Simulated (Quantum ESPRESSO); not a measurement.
System: BN, space group P6_3/mmc.

```xyz
4
Lattice="2.5095 0.0000 0.0000 -1.2547 2.1733 0.0000 0.0000 0.0000 8.4032" Properties=species:S:1:pos:R:3 pbc="T T T"
B     0.0000    1.4488    2.1008
B     1.2547    0.7244    6.3024
N     0.0000    1.4488    6.3024
N     1.2547    0.7244    2.1008
```

Level of theory: DFT PBE, scalar-relativistic, plane waves, SSSP efficiency pseudopotentials, in Quantum ESPRESSO 7.5. Settings: cutoff 60 Ry, 12×12×4 k-mesh, fixed occupations, response threshold 1.00e-18, field response on, q point (0, 0, 0). The supercell is small, so only a few wavevectors are exact. The relaxed cell is 22 % larger than the database cell; in a layered crystal this is what a functional without dispersion does, and it weakens everything across the layers.

The database entry behind the starting cell differs from later determinations by our own check (about 0.3 % short, minor phase), so it need not match the best structure at ambient conditions.

What does the calculation give for the Born charge (rows field, columns displacement), before the sum rule?

Neutrality makes the Born charges add up to zero, which they do to 0.03 e. The most electronegative element, N, alone carries negative charge. Symmetry leaves 2 kinds of site among the 4 atoms, and equivalent atoms share their principal values. Mean Born charge (rows field, columns displacement), before the sum rule: B1 1.97, N3 -1.96 e.

Born charge (rows field, columns displacement), before the sum rule (e), principal values of the symmetric part by kind of site:

```
atom  atoms with these values    low  middle   high   mean
  B1                        2   0.49    2.72   2.72   1.97
  N3                        2  -2.70   -2.70  -0.47  -1.96
```

In full for N3:

```
-2.70  0.00  0.00
 0.00 -2.70  0.00
 0.00  0.00 -0.47
```

Measured cost of this study's runs, whether or not they are used above (PBE, BN, cutoff 60 Ry), on shared hosts:

| program | run | atoms | k-mesh | supercell | hardware | runs | wall time |
| --- | --- | --- | --- | --- | --- | --- | --- |
| Quantum ESPRESSO's pw.x | SCF | 4 | 9×9×4 | – | 8 MPI ranks of Arm Neoverse V2 | 1 | 3.5 s |
| Quantum ESPRESSO's pw.x | cell relaxation | 4 | 12×12×4 | – | 8 MPI ranks of Arm Neoverse V2 | 6 | 27 to 54 s each |
| Quantum ESPRESSO's pw.x | SCF | 4 | 12×12×4 | – | 8 MPI ranks of Arm Neoverse V2 | 6 | 8.1 to 9.9 s each |
| Quantum ESPRESSO's ph.x | phonons by linear response | 4 | 12×12×4 | – | 8 MPI ranks of Arm Neoverse V2 | 6 | 1.9 to 2.1 min each |
| Quantum ESPRESSO's pw.x | SCF | 36 in the unit cell | 3×3×2 | 3×3×1 | 4 MPI ranks of Arm Neoverse V2 | 7 | 5.1 to 7.1 min each |

Each time is that of one step. Some steps read the files of earlier runs, which need not all be listed here.

[Logs are printed without paths, hosts, clocks, repeated set-up lines and the standing remarks that a program may print on its own settings, such as how far it seeks lower states.]

[Hosts, paths, dates, database ids (printed as entryN), source tags and the programs' standing remarks are cut or masked in the printed files.]

[A step with changed settings may run another functional than the one named; its input shows which.]
